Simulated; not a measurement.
# MgB2 (P6/mmm): cost and accuracy of phonon frequencies, part 3 of 3

Which level is worth its cost for the vibrations of MgB2 (P6/mmm)?

DFT PBEsol, scalar-relativistic, plane waves, PAW; PAW set soft_1 (the session's first sound run).

So far, highest optical mode at the zone centre (no LO-TO term) (cm⁻¹): step 4 (phonons at this level, cutoff 420 eV, level PBEsol, PAW …) 692; step 6 (LDA, PAW; PAW set soft_1, cell volume -3.0 %) 708; step 8 (PBE, PAW; PAW set soft_1, cell volume +1.5 %) 686.

## 10. Phonons at this level, cutoff 420 eV, level PBE+D3(BJ), PAW; PAW set soft 1

Level of this step: DFT PBE+D3(BJ), scalar-relativistic, plane waves, PAW; PAW set soft_1.

Phonons at this level's own cell.

Input file input.yaml:

```yaml
crystal:
  lattice:
    - [3.0460414877, 0.0, 0.0]
    - [-1.5230207439, 2.6379493093, 0.0]
    - [0.0, 0.0, 3.473487948]
  atoms:
    - { symbol: Mg, position: [0.0, 0.0, 0.0] }
    - { symbol: B, position: [0.3333333333, 0.6666666667, 0.5] }
    - { symbol: B, position: [0.6666666667, 0.3333333333, 0.5] }
kpoints:
  mp_grid: { grid: [15, 15, 12] }
hamiltonian:
  xc: pbe
  dispersion: d3bj
  pseudopotentials: { kind: paw, paw: { folder: soft_1 } }
scf:
  occupations: { method: methfessel_paxton, width: 0.2 }
output:
  eigenvalues: true
phonons:
  method: dfpt
```

Started as:

```console
$ dft run input.yaml --threads 4 --pin off --max-ram 16384MiB --backend cpu --events-out ev --progress --plain --runs-dir out
```

Numbers of over 12 decimals in the logs are rounded to 6 here.

Output:

```text
[...]
Crystal: 3 atoms, lattice volume = 27.911 Å³
Basis set: ecut = 420 eV, 539 PW (Γ), exchange–correlation on 48×48×48 points (8 copies of the dense FFT grid, shifted against one another)
Bands: 12, of which v1, the nominal top of the filled ones, is band 8 counted from 1 (7 counted from 0)
Symmetry: 24 space group operations
k-points: 448 of 2700 (irreducible under 4 space group operations, time reversal used)
[...]
pairwise dispersion correction: d3bj (s6 = 1.0, s8 = 0.7875, a1 = 0.4289, a2_bohr = 4.4407), with the weights of each atom's references fixed at the reference crystal's, and the forces and stress that the weights' published response gives there kept as a pressure on the atom's counted neighbours (hamiltonian.dispersion)
  ASR residual per site (eV/Å²): 1.88e-4 2.89e-5 2.89e-5
  Γ frequencies (cm⁻¹): 0.00 0.00 0.00 350.25 350.25 426.15 600.03 600.03 701.24
[...]
[key lines of the parts left out:]
SCF converged after 9 iterations
Free energy (F): -2236.890617 eV
Fermi energy:    9.614320 eV
```

Elapsed: 15 s, on 4 threads of Arm Neoverse V1, shared host; peak memory 0.7 GiB; 56 s of CPU time.

Patterns of degenerate modes are one choice out of their space. Modes at Γ, with each element's share of the kinetic energy:

| mode | frequency (cm⁻¹) | symmetry | Mg % | B % |
| --- | --- | --- | --- | --- |
| 1 | 0.0 | acoustic | 53 | 47 |
| 2 | 0.0 | acoustic | 53 | 47 |
| 3 | 0.0 | acoustic | 53 | 47 |
| 4 | 350.2 | E1u | 47 | 53 |
| 5 | 350.2 | E1u | 47 | 53 |
| 6 | 426.1 | A2u | 47 | 53 |
| 7 | 600.0 | E2g | 0 | 100 |
| 8 | 600.0 | E2g | 0 | 100 |
| 9 | 701.2 | B1g | 0 | 100 |

The highest optical mode at the zone centre (no LO-TO term) is 701.2 cm⁻¹, +9.6 cm⁻¹ against the base run, at a volume -1.9 % from the base. Acoustic zeros apart, the lowest mode solved is real, 350 cm⁻¹.

## 11. Relaxation at the next level, cutoff 500 eV, level r2SCAN, PAW; PAW set soft 1

The meta-GGA r2SCAN uses the kinetic energy density and often gives cells nearer experiment than a GGA. The cell is relaxed at this level first, starting from the base cell; the level goes from PBEsol, PAW; PAW set soft_1 to r2SCAN, PAW; PAW set soft_1, with a cutoff of 500 eV.

This step: DFT r2SCAN, scalar-relativistic, plane waves, PAW; PAW set soft_1.

Input file input.yaml:

```yaml
crystal:
  lattice:
    - [3.0620590484, 0.0, 0.0]
    - [-1.5310295242, 2.6518209238, 0.0]
    - [0.0, 0.0, 3.5030837049]
  atoms:
    - { symbol: Mg, position: [0.0, 0.0, 0.0] }
    - { symbol: B, position: [0.3333333333, 0.6666666667, 0.5] }
    - { symbol: B, position: [0.6666666667, 0.3333333333, 0.5] }
kpoints:
  mp_grid: { grid: [15, 15, 12] }
hamiltonian:
  xc: r2scan
  pseudopotentials: { kind: paw, paw: { folder: soft_1 } }
scf:
  occupations: { method: methfessel_paxton, width: 0.2 }
output:
  forces: true
  stress: true
  eigenvalues: true
relax:
  adjacent_minimum: "off"
  f_tol: 0.001
  max_steps: 60
  cell: { stress_tol: 0.01 }
```

Output:

```text
[...]
Crystal: 3 atoms, lattice volume = 28.445 Å³
Basis set: ecut = 500 eV, 745 PW (Γ), exchange–correlation on 96×96×108 points (64 copies of the dense FFT grid, shifted against one another)
Bands: 12, of which v1, the nominal top of the filled ones, is band 8 counted from 1 (7 counted from 0)
Symmetry: 24 space group operations
[...]
k-points: 189 of 2700
[...]
k-point 188: bands = [... 4 lower, 2.4122, 2.4122, 3.8512, 7.2421, 7.2421, 13.5866, 22.0458, 22.1313]
--- Relaxed structure (4 steps of the walk, 4 accepted, 1 SCFs on fresh bases) ---
[...]
cell:  # Å, volume = 28.6790 Å³
    - [3.066677, 0.0, 0.0]
    - [-1.533339, 2.655820, 0.0]
    - [0.0, 0.0, 3.521256]
  atoms:
    - { symbol: Mg, position: [0, 0, 0.0] }
    - { symbol: B, position: [0.333333, 0.666667, 0.500000] }
    - { symbol: B, position: [0.666667, 0.333333, 0.500000] }
[key lines of the parts left out:]
SCF converged after 6 iterations
Free energy (F): -2240.050899 eV
Fermi energy:    9.338582 eV
P = ⅓ Tr σ = -0.0007 GPa (-0.007 kbar)
```

It took 10 s on 4 threads; peak memory 0.45 GiB; 39 s of CPU time.

The steps of the relaxation:

```
step  energy less that of the first step (eV)  largest force component (eV/Å)  pressure (GPa)  volume (Å³)
   1                                   0.0000                          0.0000            1.15        28.45
   2                                  -0.0009                          0.0000            0.38        28.61
   3                                  -0.0009                          0.0000           -0.05        28.69
   4                                  -0.0009                          0.0000            0.00        28.68
  5*                                  -0.0010                          0.0000            0.00        28.68
```

Relaxation steps marked * repeat the geometry before them on a plane-wave basis chosen anew for their cell, so energy and pressure can jump there.

The run keeps the 24 symmetry operations that it works with, so distortions that break them were not tested.

```
conventional cell, symmetrised  before  after  change
                         a (Å)   3.062  3.067  +0.2 %
                         b (Å)   3.062  3.067  +0.2 %
                         c (Å)   3.503  3.521  +0.5 %
              volume (Å³/atom)    9.48   9.56  +0.8 %
```

The relaxed structure:

```xyz
3
Lattice="3.0667 0.0000 0.0000 -1.5333 2.6558 0.0000 0.0000 0.0000 3.5213" Properties=species:S:1:pos:R:3 pbc="T T T"
Mg    0.0000    0.0000    0.0000
B     0.0000    1.7705    1.7606
B     1.5333    0.8853    1.7606
```

The volume is 9.56 Å³/atom, +0.8 % against the base level.

The cell grew by 0.8 % in volume.

## 12. Phonons at this level, cutoff 500 eV, level r2SCAN, PAW; PAW set soft 1

Phonons at this level's own cell.

input.yaml, the sections that differ from step 11:

```yaml
crystal:
  lattice:
    - [3.0666771547, 0.0, 0.0]
    - [-1.5333385774, 2.6558203212, 0.0]
    - [0.0, 0.0, 3.5212562019]
  atoms:
    - { symbol: Mg, position: [0.0, 0.0, 0.0] }
    - { symbol: B, position: [0.3333333333, 0.6666666667, 0.5] }
    - { symbol: B, position: [0.6666666667, 0.3333333333, 0.5] }
output:
  eigenvalues: true
phonons:
  method: dfpt
# kpoints, hamiltonian, scf: as in step 11
# relax: removed
```

Output:

```text
[...]
Crystal: 3 atoms, lattice volume = 28.679 Å³
Basis set: ecut = 500 eV, 745 PW (Γ), exchange–correlation on 120×120×135 points (125 copies of the dense FFT grid, shifted against one another)
Bands: 12, of which v1, the nominal top of the filled ones, is band 8 counted from 1 (7 counted from 0)
Symmetry: 24 space group operations
k-points: 728 of 2700 (irreducible under 2 space group operations, time reversal used)
[...]
k-point 2: bands = [... 4 lower, -3.7249, 4.5970, 9.8516, 9.8516, 13.4103, 16.1483, 16.1483, 18.0284]
  k-point 727: bands = [... 4 lower, -0.9420, 3.4815, 5.1224, 8.5071, 13.2545, 14.6843, 17.1829, 18.3218]
[...]
ASR residual: 7.252e-4 → 0.000e0 eV/Å²; symmetrization residual: 2.569e-6 eV/Å²
  ASR residual per site (eV/Å²): 7.25e-4 1.28e-4 1.28e-4
  Γ frequencies (cm⁻¹): 0.00 0.00 0.00 339.62 339.62 403.12 573.92 573.92 707.74
[...]
[key lines of the parts left out:]
SCF converged after 9 iterations
Free energy (F): -2240.050924 eV
Fermi energy:    9.338580 eV
```

Wall time 88 s (4 threads); peak memory 1.4 GiB; 5.7 min of CPU time.

Patterns of degenerate modes are one choice out of their space. Modes at Γ, with each element's share of the kinetic energy:

| mode | frequency (cm⁻¹) | symmetry | Mg % | B % |
| --- | --- | --- | --- | --- |
| 1 | 0.0 | acoustic | 53 | 47 |
| 2 | 0.0 | acoustic | 53 | 47 |
| 3 | 0.0 | acoustic | 53 | 47 |
| 4 | 339.6 | E1u | 47 | 53 |
| 5 | 339.6 | E1u | 47 | 53 |
| 6 | 403.1 | A2u | 47 | 53 |
| 7 | 573.9 | E2g | 0 | 100 |
| 8 | 573.9 | E2g | 0 | 100 |
| 9 | 707.7 | B1g | 0 | 100 |

The highest optical mode at the zone centre (no LO-TO term) is 707.7 cm⁻¹, +16.1 cm⁻¹ against the base run, at a volume +0.8 % from the base. Acoustic zeros apart, the lowest mode solved is real, 340 cm⁻¹.

## 13. Side by side

Times are for 4 threads of Arm Neoverse V1, shared host. The series side by side:

| no. | level | highest optical mode at the zone centre (no LO-TO term) (cm⁻¹) | volume per atom (Å³) | lowest optical zone-centre mode (cm⁻¹) | time | memory (GiB) |
| --- | --- | --- | --- | --- | --- | --- |
| 1 | PBEsol, PAW; PAW set soft_1 | 691.7 | 9.482 | 339.1 | 15 s | 0.71 |
| 2 | LDA, PAW; PAW set soft_1 | 708.4 | 9.197 | 346.3 | 15 s | 0.69 |
| 3 | PBE, PAW; PAW set soft_1 | 686.2 | 9.626 | 329.5 | 15 s | 0.71 |
| 4 | PBE+D3(BJ), PAW; PAW set soft_1 | 701.2 | 9.304 | 350.2 | 15 s | 0.70 |
| 5 | r2SCAN, PAW; PAW set soft_1 | 707.7 | 9.560 | 339.6 | 88 s | 1.4 |

## 14. The ladder

All rungs together, with their cost.

Cost is the CPU time of the rung's last relaxation and its phonon run. Ladder, by row:

| level | volume (Å³/atom) | gap on mesh (eV) | highest optical mode at Γ (cm⁻¹) | lowest solved mode, acoustic zeros apart (cm⁻¹) | highest frequency (cm⁻¹) | zero-point energy (eV/cell) | mean ε∞ | core-minutes |
| --- | --- | --- | --- | --- | --- | --- | --- | --- |
| PBEsol, PAW; PAW set soft_1 | 9.482 | 0 | 691.7 | 339.1 | – | – | – | 1.2 |
| LDA, PAW; PAW set soft_1 | 9.197 | 0 | 708.4 | 346.3 | – | – | – | 1.4 |
| PBE, PAW; PAW set soft_1 | 9.626 | 0 | 686.2 | 329.5 | – | – | – | 1.5 |
| PBE+D3(BJ), PAW; PAW set soft_1 | 9.304 | 0 | 701.2 | 350.2 | – | – | – | 1.5 |
| r2SCAN, PAW; PAW set soft_1 | 9.56 | 0 | 707.7 | 339.6 | – | – | – | 6.4 |

## 15. Outcome

```json
{"highest optical mode at the zone centre (no LO-TO term), PBEsol, PAW; PAW set soft_1": "692 cm⁻¹", "highest optical mode at the zone centre (no LO-TO term), LDA, PAW; PAW set soft_1": "708 cm⁻¹", "highest optical mode at the zone centre (no LO-TO term), PBE, PAW; PAW set soft_1": "686 cm⁻¹", "highest optical mode at the zone centre (no LO-TO term), PBE+D3(BJ), PAW; PAW set soft_1": "701 cm⁻¹", "highest optical mode at the zone centre (no LO-TO term), r2SCAN, PAW; PAW set soft_1": "708 cm⁻¹"}
```

In words: By the CPU time of the phonon run, the cheapest rung within 2 % of the dearest one (r2SCAN, PAW; PAW set soft_1, 708 cm⁻¹) in this frequency is LDA, PAW; PAW set soft_1 (708 cm⁻¹). Cost alone does not say which rung is right; that takes a measurement or a higher method. Across the rungs the highest optical mode at the zone centre (no LO-TO term) spans 686 cm⁻¹ (PBE, PAW; PAW set soft_1) to 708 cm⁻¹ (LDA, PAW; PAW set soft_1), a spread of 3.2 % of the base value, while the cell spans 9.20 (LDA, PAW; PAW set soft_1) to 9.63 Å³/atom (PBE, PAW; PAW set soft_1). The phonon runs cost from 55 s (LDA, PAW; PAW set soft_1) to 5.7 min (r2SCAN, PAW; PAW set soft_1) of CPU time. The lowest optical mode at Γ spans 330 cm⁻¹ (PBE, PAW; PAW set soft_1) to 350 cm⁻¹ (PBE+D3(BJ), PAW; PAW set soft_1). With no gap, or one that is small against the smearing, the frequencies hang on the k mesh and the smearing, most of all near Kohn anomalies. The PAW files were made for PBE and serve the other functionals too. In the phonons the program treats the change of the C6 weights of the dispersion term with coordination only in part. These are harmonic frequencies at zero temperature: anharmonic shifts, linewidths and thermal expansion are left out.

Calculation against experiment:

```
                                      quantity  measured  PBEsol, PAW; PAW set soft_1  LDA, PAW; PAW set soft_1  PBE, PAW; PAW set soft_1  PBE+D3(BJ), PAW; PAW set soft_1  r2SCAN, PAW; PAW set soft_1
Raman mode, E2g boron stretching mode … (cm⁻¹)       635                 591 (-7.0 %)              596 (-6.1 %)             570 (-10.3 %)                     600 (-5.5 %)                 574 (-9.6 %)
```

Measured values from arxiv:0710.2801 (2007).

**Verdict.** For the Raman mode, of the levels listed nearest comes PBE+D3(BJ), PAW; PAW set soft_1 (-5.5 %, fair agreement) and farthest PBE, PAW; PAW set soft_1 (-10.3 %, a clear miss). The grades are ours: good and fair within 3 and 7 % for the Raman mode. For Raman mode the calculation has a static lattice, without zero-point motion or thermal expansion (measured at up to 300 K).

[Logs are printed without paths, hosts, clocks, repeated set-up lines and the standing remarks that a program may print on its own settings, such as how far it seeks lower states.]

[Hosts, paths, dates, database ids (printed as entryN), source tags and the programs' standing remarks are cut or masked in the printed files.]
